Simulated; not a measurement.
In doubt: the program warns that the response may not be converged on this k-mesh (in some of the runs), which bears on dielectric and field responses.

The crystal is BiTeI (P3m1).

```xyz
3
Lattice="4.3391 0.0000 0.0000 -2.1696 3.7578 0.0000 0.0000 0.0000 6.8540" Properties=species:S:1:pos:R:3 pbc="T T T"
Bi    0.0000    0.0000    6.3128
Te    2.1695    1.2526    4.6261
I     0.0000    2.5052    1.5306
```

Geometry: measured lattice cell, ions relaxed with LDA; the structure entry is the Materials Project's. The runs that relaxed it are not among those shown. Spin-orbit coupling is left out unless a run names it.

Gaps computed with an electronic-structure code without a self-energy: LDA 1.07 eV, LDA+SOC 0.22 eV, HSE06 1.65 eV and PBE0 2.21 eV. The mean ε∞ by LDA perturbation theory is 12.80.

Question: Estimate the G0W0@LDA gap with 6×6×2 mesh, 717 empty bands, screening to 200 eV, PAW set soft_1 files.

About 1.56 eV: on its mesh the run moves the gap from 1.11 eV by +0.49 eV, and the mesh misses the edges by 0.04 eV. Among the scalar-relativistic levels given, HSE06 is nearest (+0.09 eV). One-shot corrections scale roughly with one over ε∞, here 0.08. Spin-orbit coupling is not in that value; its −0.85 eV at the LDA level would bring it to about 0.71 eV. Bands and cutoff are finite, so the gap is not at the basis limit. The miss can reach some tenths of an eV and take either sign; the mesh is an error of its own. The 6×6×2 mesh is coarse for this cell (its supercell is 14 Å along the shortest edge). The RPA ε∞ on it, from the LDA start, is 9.55 and 13.93; such meshes misread the long-range screening, most where the gap is narrow. Where an edge is built on 6p states of lead, bismuth or thallium, scalar-relativistic gaps usually stand too wide, by a few tenths to over one eV. The many-body steps are scalar-relativistic: spin-orbit coupling is not in them.

Measured cost of this study's runs, whether or not they are used above (BiTeI, 3 atoms, cutoff 420 eV), all on 1 × NVIDIA H100 80GB HBM3 (shared by up to 6 runs) with 3 threads of AMD EPYC 7R13 (Zen 3), shared host:

| run | level | k-mesh | empty bands | screening cutoff | frequencies | wall time |
| --- | --- | --- | --- | --- | --- | --- |
| SCF and bands | LDA | 6×6×4 | – | – | – | 10 s |
| G0W0 | LDA | 6×6×2 | 717 | 200 eV | contour deformation | 72 s |
| SCF and bands | HSE06 | 6×6×2 | – | – | – | 22 s |
| SCF and bands | LDA, spin-orbit | 6×6×4 | – | – | – | 6.7 s |
| dielectric response | LDA | 6×6×4 | – | – | – | 44 s |
| SCF and bands | PBE0 | 6×6×2 | – | – | – | 22 s |

[Paths, hosts, dates, memory and timing lines, banners, echoed tables and standing remarks are left out of the program output.]

[Logs are printed without paths, hosts, clocks, repeated set-up lines and the standing remarks that a program may print on its own settings, such as how far it seeks lower states.]

[Runs of the session that timed out or met a known fault of the program may be left out.]

[Cells called generated may have been cut or substituted from an entry of the Crystallography Open Database or the Materials Project.]

[Hosts, paths, dates, database ids (printed as entryN), source tags and the programs' standing remarks are cut or masked in the printed files.]
